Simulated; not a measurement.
# Charge state 0 of V_C (site 2) in SiC (P6_3mc), part 2 of 2

One charge state (0) of a vacancy in SiC (P6_3mc), run in a cell of 108 host atoms with 1 C taken out.

Plane-wave PAW DFT, r2SCAN; relaxation and single points of a defect supercell.

So far: Set-up; Relaxing the atoms, r2SCAN.

**3. Single point on the relaxed structure**

Level of this step: plane-wave PAW DFT, r2SCAN; single point of a neutral defect supercell on the structure relaxed with r2SCAN; PAW set soft_1.

Defect states can disperse in a cell of this size, so the energy is taken again at a 2×2×2 shifted mesh, on the relaxed structure. This run also reports how far each state near the gap is spread.

The sampling is now a 2×2×2 shifted mesh.

Contents of q0.point/input.yaml:

```yaml
crystal:
  checkpoint: "../q0.relax.run"
  host: checkpoint
basis:
  ecutwfc: 500
  xc_grid: 2
hamiltonian:
  xc: r2scan
  pseudopotentials: { kind: paw, paw: { folder: soft_1 } }
kpoints:
  mp_grid: { grid: [2, 2, 2], shift: [0.5, 0.5, 0.5] }
scf:
  occupations: { method: fermi_dirac, width: 0.01 }
  max_iter: 80
output:
  forces: true
  eigenvalues: true
  charged_corrections:
    epsilon: [7.09, 7.09, 7.35]
    static_epsilon: [10.43, 10.43, 10.95]
    defect_position: [0.666667, 0.666667, 0.374367]
  eigenstates: { localisation: true }
  populations: true
  band_densities: [{ bands: [v1, v1] }, { bands: [c1, c1] }]
  write_density: true
  write_potential: true
  volumetric_format: npy
checkpoint:
  read: "../q0.relax.run"
  write: "../q0.point.run"
  compress: false
  write_wavefunctions: false
  write_every: 100000
```

Run with:

```console
$ dft run input.yaml --threads 8 --pin off --max-ram 15073MiB --backend cpu --events-out ev --progress --plain --runs-dir out
```

Numbers of over 12 decimals in the logs are rounded to 6 here.

The program printed:

```text
[...]
crystal.checkpoint: the structure is that of <dir>, a `relax` run, at its step 7: its result, under r2scan at a charge of 0 e; 107 atoms read, 0 with a starting moment; crystal.structure_sha256 for this input is
[...]
Crystal: 107 atoms, lattice volume = 1116.095 Å³
Basis set: ecut = 500 eV, 28399 PW (Γ), exchange–correlation on 144×144×240 points (8 copies of the dense FFT grid, shifted against one another)
Bands: 321, of which v1, the nominal top of the filled ones, is band 214 counted from 1 (213 counted from 0)
Symmetry: 1 space group operations
[...]
k-points: 4 of 8 (time reversal used)
[...]
SCF iter   7: F=-47875.174454 eV  HF=-47875.174454 eV  |F-HF|=1.19e-9  |Δ(HF+E_count)|=   1.10e-8  Δρ=8.41e-7  dr2=9.55e-9  dr2_τ=6.87e-10  ethr=2.34e-11  ⟨swp⟩=14.8  Hψ=9417  notcnv=0
SCF 1 converged in 7 iterations: F = -47875.174454 eV  dr2 = 9.55e-9
[...]
SCF converged after 7 iterations
Free energy (F): -47875.174454 eV
[...]
Internal energy: -47875.174454 eV  (E = F + TS)
E sigma→0 (E₀):  -47875.174454 eV
Fermi energy:    11.184118 eV
[...]
--- Forces (eV/Å), atoms counted from 1 ---
  atom   1  Si     0.05114885    -0.02604820     0.02963259
  atom   2  Si     0.18042603    -0.03966123    -0.12562397
  [... 29 atoms left out ...]
  atom  32  C      0.05310667    -0.01395805    -0.05202101
  [... 17 atoms left out ...]
  atom  50  Si     0.14313744     0.03544485    -0.09741564
  [... 7 atoms left out ...]
  atom  58  C      0.03665009    -0.07325116    -0.01720483
  [... 3 atoms left out ...]
  atom  62  Si    -0.14840877    -0.07137011    -0.21427679
  [... 5 atoms left out ...]
  atom  68  C      0.02258935    -0.04330807     0.00289739
  [... 2 atoms left out ...]
  atom  71  C     -0.06756637     0.03537120    -0.04585621
  [... 20 atoms left out ...]
  atom  92  C      0.04839571    -0.06174100    -0.00898904
  [... 5 atoms left out ...]
  atom  98  Si     0.07302703    -0.11556693    -0.09552883
  [... 2 atoms left out ...]
  atom 101  Si     0.21789451     0.04408436     0.16109524
  [... 4 atoms left out ...]
  atom 106  C      0.00449930     0.01650680     0.07042325
  [... 1 atom left out ...]
  max |Σ_I F_I| component: 2.76e-2 eV/Å
--- Band table (eV) ---
[...]
[... further k-points left out ...]
--- Löwdin populations: 107 sites ---
  site symbol       q [e]
     0     Si      2.9332
     1     Si      2.9228
  [... 29 atoms left out ...]
    31      C      4.9344
  [... 17 atoms left out ...]
    49     Si      3.2169
  [... 7 atoms left out ...]
    57      C      4.9292
  [... 3 atoms left out ...]
    61     Si      3.2497
  [... 5 atoms left out ...]
    67      C      4.9338
  [... 2 atoms left out ...]
    70      C      4.9378
  [... 20 atoms left out ...]
    91      C      4.9711
  [... 5 atoms left out ...]
    97     Si      3.2545
  [... 2 atoms left out ...]
   100     Si      3.2918
  [... 4 atoms left out ...]
   105      C      4.9345
  [... 1 atom left out ...]
  spilling = 0.010253 (of n_electrons = 428.000000)
--- Band densities, each state counted as filled ---
  window                                       electrons  max residual (eV)  cut levels
  bands: [v1, v1]                               2.000000             1.8e-9           0
  bands: [c1, c1]                               2.000000             4.8e-4           0
```

It took 3.1 min on 8 threads of Arm Neoverse N1, shared host; peak memory 8.1 GiB; 24 min of CPU time.

The column dr2 measures how far the density is from self-consistency, as an energy; F and HF (Harris–Foulkes) agree once it is small.

Under r2SCAN at a 2×2×2 shifted mesh the largest force component on this structure is 0.22 eV/Å, so it isn't at rest in these settings.

States next to the filling edge at the first k-point, on the run's own zero (eigenstates.tsv). The participation number counts the atoms that a state is spread over, of 107; bands count from 0.

| spin | band | energy (eV) | occupation | participation | largest share on | share |
| --- | --- | --- | --- | --- | --- | --- |
| both | 208 | 8.605 | 2.00 | 67.6 | C95 | 0.03 |
| both | 209 | 8.767 | 2.00 | 72.4 | C55 | 0.03 |
| both | 210 | 8.833 | 2.00 | 72.1 | C21 | 0.03 |
| both | 211 | 8.915 | 2.00 | 76.8 | C79 | 0.02 |
| both | 212 | 9.027 | 2.00 | 78.6 | C33 | 0.02 |
| both | 213 | 10.301 | 2.00 | 12.9 | Si98 | 0.15 |
| both | 214 | 11.745 | 0.00 | 21.2 | Si50 | 0.13 |
| both | 215 | 11.839 | 0.00 | 16.8 | Si62 | 0.15 |
| both | 216 | 12.195 | 0.00 | 95.8 | Si98 | 0.02 |
| both | 217 | 12.407 | 0.00 | 71.2 | Si101 | 0.05 |
| both | 218 | 12.473 | 0.00 | 97.2 | Si3 | 0.02 |

Under r2SCAN at the first k-point of a 2×2×2 shifted mesh, the highest filled state is spread over 13 of 107 atoms, and the lowest empty one, 1.44 eV above it, is spread over 21 of 107 atoms.

Löwdin populations of the atoms near the centre, and their excess over far atoms of the same element, which can also hold differences between inequivalent host sites (the log counts sites from 0):

| atom | distance from the centre (Å) | electrons | excess |
| --- | --- | --- | --- |
| Si50 | 1.79 | 3.217 | 0.274 |
| Si101 | 1.84 | 3.292 | 0.349 |
| Si62 | 1.85 | 3.250 | 0.306 |
| Si98 | 1.87 | 3.254 | 0.311 |
| C58 | 2.93 | 4.929 | -0.047 |
| C32 | 2.98 | 4.934 | -0.042 |
| C106 | 2.98 | 4.935 | -0.041 |
| C68 | 3.00 | 4.934 | -0.042 |

Smooth density of the highest filled band in the ac plane at fractional y = 0.667, through the centre, with atoms of Si and C within 0.45 Å of it.

Ten steps, logarithmic in the rise over the least value, from '0' (0.000 Å⁻³) to '9' (0.063 Å⁻³), each cell a mean:
```
00000000000000000000000000
00000000000000000110000000
00000000000000001110000000
00000000000000001110000000
00000000000000000000000000
00000000000000000000000000
00000000000000000000000000
00000000000000000000000000
00000000000000012221000000
00000000000000123432100100
00000000000001245554210000
00000000001111134443111110
00000000000013688888631001
20000001221113689998631122
32111112332112345654321123
33221112333235666666654212
01110000110024677777652000
00000000001222235554212210
00001000000134420001344200
10001100112212221112221222
10000000123321001111002332
00000000001100000000000110
00000000000000000000000000
00000000000000000000000000
```
Columns run along a (9.2 Å), rows up along c (15.1 Å). Atoms in or near the plane, at fractional coordinates: Si at (0.00, 0.50), Si at (0.00, 0.00), C at (0.00, 0.87), C at (0.99, 0.37), Si at (0.33, 0.50), Si at (0.33, 0.00), C at (0.33, 0.87), C at (0.34, 0.37), Si at (0.65, 0.50), Si at (0.67, 0.00), C at (0.67, 0.87).

Smooth density of the lowest empty band in the ac plane at fractional y = 0.667, through the centre, with atoms of Si and C within 0.45 Å of it.

Values in units of 1e-2 Å⁻³, 13 rows by 16 columns, each cell a mean:
```
0.0 0.0 0.1 0.1 0.1 0.0 0.0 0.0 0.1 0.1 0.1 0.0 0.0 0.1 0.1 0.1
0.1 0.0 0.0 0.0 0.1 0.1 0.1 0.0 0.0 0.0 0.2 0.1 0.0 0.0 0.0 0.1
0.0 0.0 0.1 0.1 0.1 0.0 0.0 0.1 0.1 0.1 0.1 0.0 0.0 0.1 0.1 0.1
0.0 0.0 0.1 0.1 0.1 0.0 0.0 0.1 0.1 0.1 0.1 0.1 0.0 0.0 0.1 0.1
0.3 0.3 0.1 0.1 0.3 0.4 0.5 0.4 0.1 0.5 0.8 0.7 0.3 0.1 0.4 0.4
0.4 0.2 0.0 0.1 0.2 0.4 0.3 0.1 0.4 1.1 1.6 1.4 0.7 0.2 0.2 0.4
0.1 0.1 0.0 0.0 0.1 0.1 0.1 0.1 0.4 1.3 2.0 1.7 0.7 0.2 0.1 0.1
0.4 0.4 0.4 0.5 0.5 0.3 0.4 0.3 1.3 2.5 3.1 2.8 1.8 0.7 0.2 0.6
0.7 0.6 0.9 0.9 0.6 0.9 1.1 0.7 3.0 3.2 1.3 1.6 3.1 1.9 0.4 1.1
0.0 0.0 0.1 0.1 0.0 0.1 0.1 0.3 0.9 1.0 0.6 0.6 0.9 0.6 0.1 0.0
0.0 0.0 0.0 0.0 0.0 0.0 0.0 0.0 0.1 0.2 0.1 0.1 0.2 0.1 0.0 0.0
0.1 0.1 0.0 0.0 0.1 0.1 0.0 0.0 0.1 0.1 0.2 0.2 0.1 0.1 0.0 0.1
0.0 0.0 0.0 0.0 0.0 0.0 0.0 0.0 0.1 0.0 0.0 0.0 0.0 0.1 0.1 0.0
```
Columns run along a (9.2 Å), rows up along c (15.1 Å). Atoms in or near the plane, at fractional coordinates: Si at (0.00, 0.50), Si at (0.00, 0.00), C at (0.00, 0.87), C at (0.99, 0.37), Si at (0.33, 0.50), Si at (0.33, 0.00), C at (0.33, 0.87), C at (0.34, 0.37), Si at (0.65, 0.50), Si at (0.67, 0.00), C at (0.67, 0.87).

Valence density in the ac plane at fractional y = 0.667, through the centre, with atoms of Si and C within 0.45 Å of it. It is the smooth field of the valence electrons, not physical close to the nuclei.

Ten even steps from '0' (0.1 e/Å³) to '9' (1.6 e/Å³), each cell a mean:
```
11110011111100111111100111
54100013553100014542000125
98410137996210148995201259
87421136886311247885211258
11110111111110111111111111
00001100000011000000011000
00123210000123200000233100
00134310000234310001244200
00011100000111100000111100
00011100000011100000011000
11122221111222221111222211
01222222002333331012333321
11110111111111111111111111
53100013553100001110000135
96210125997310000000001269
86311135886311000000011358
11110111111100000000000111
00001100000001000000010000
00123210000123210000133100
00134310000234310001244210
00011100000111100000111100
00011100000011100000011000
11222221111222211111222211
01222221002222221012222220
```
Columns run along a (9.2 Å), rows up along c (15.1 Å). Atoms in or near the plane, at fractional coordinates: Si at (0.00, 0.50), Si at (0.00, 0.00), C at (0.00, 0.87), C at (0.99, 0.37), Si at (0.33, 0.50), Si at (0.33, 0.00), C at (0.33, 0.87), C at (0.34, 0.37), Si at (0.65, 0.50), Si at (0.67, 0.00), C at (0.67, 0.87).

From the caveats of place-levels on the r2SCAN run of this state at a 2×2×2 shifted mesh, each cut to its opening words:

- charge 0: its sublattices stand up to 0.0605 Å off the host's, which by the two runs' forces adds about +0.01 eV to its energy against the host's, and moves the band [...]

**4. Results**

| Property | Result |
| --- | --- |
| charge | 0 |
| total moment | none, the run has no spin polarisation |
| energy gained in the first finished relaxation of this state as set up | 4.01 eV, from the randomly displaced start |
| largest displacement from the ideal sites | 0.22 Å |
| atoms nearest to the centre | Si 1.79, Si 1.84, Si 1.85, Si 1.87, C 2.93, C 2.98, C 2.98, C 3.00, C 3.01 Å |
| highest filled state at the first k-point | spread over 13 of 107 atoms |
| lowest empty state at the first k-point | 1.44 eV above it, spread over 21 of 107 atoms |

In words: At charge 0 the cell relaxes by 4.01 eV from its start (a figure that depends in part on that start) in its first finished relaxation; after the last one (r2SCAN) atoms stand up to 0.22 Å from the ideal sites; at the first k-point the highest filled state is spread over 13 of 107 atoms and the lowest empty one lies 1.44 eV above it. place-levels (r2SCAN) holds charge 0 at 0 μB (lowest) and 2 μB (0.17 eV over the lowest), and puts (+1/0) at 1.51 eV and (0/−1) at 2.32 eV above the valence top, with a gap of 2.37 eV. The energy fell by 4.010 eV from the randomly displaced start; against the sites as typed, Si101 ends farthest off, by 0.22 Å, once the mean shift is taken out. What this leaves open: r2SCAN makes the gap too small and tends to spread out bound carriers; force components of up to 0.22 eV/Å remain in a run at the final settings.

[Logs are printed without paths, hosts, clocks, repeated set-up lines and the standing remarks that a program may print on its own settings, such as how far it seeks lower states.]

[Hosts, paths, dates, database ids (printed as entryN), source tags and the programs' standing remarks are cut or masked in the printed files.]

[A defect's name tells the site on which it was built; relaxed atoms can leave that site.]

[For some hosts the program warned that the k-mesh of the response run may be too coarse for force constants and the static dielectric constant; such warnings are not shown here.]
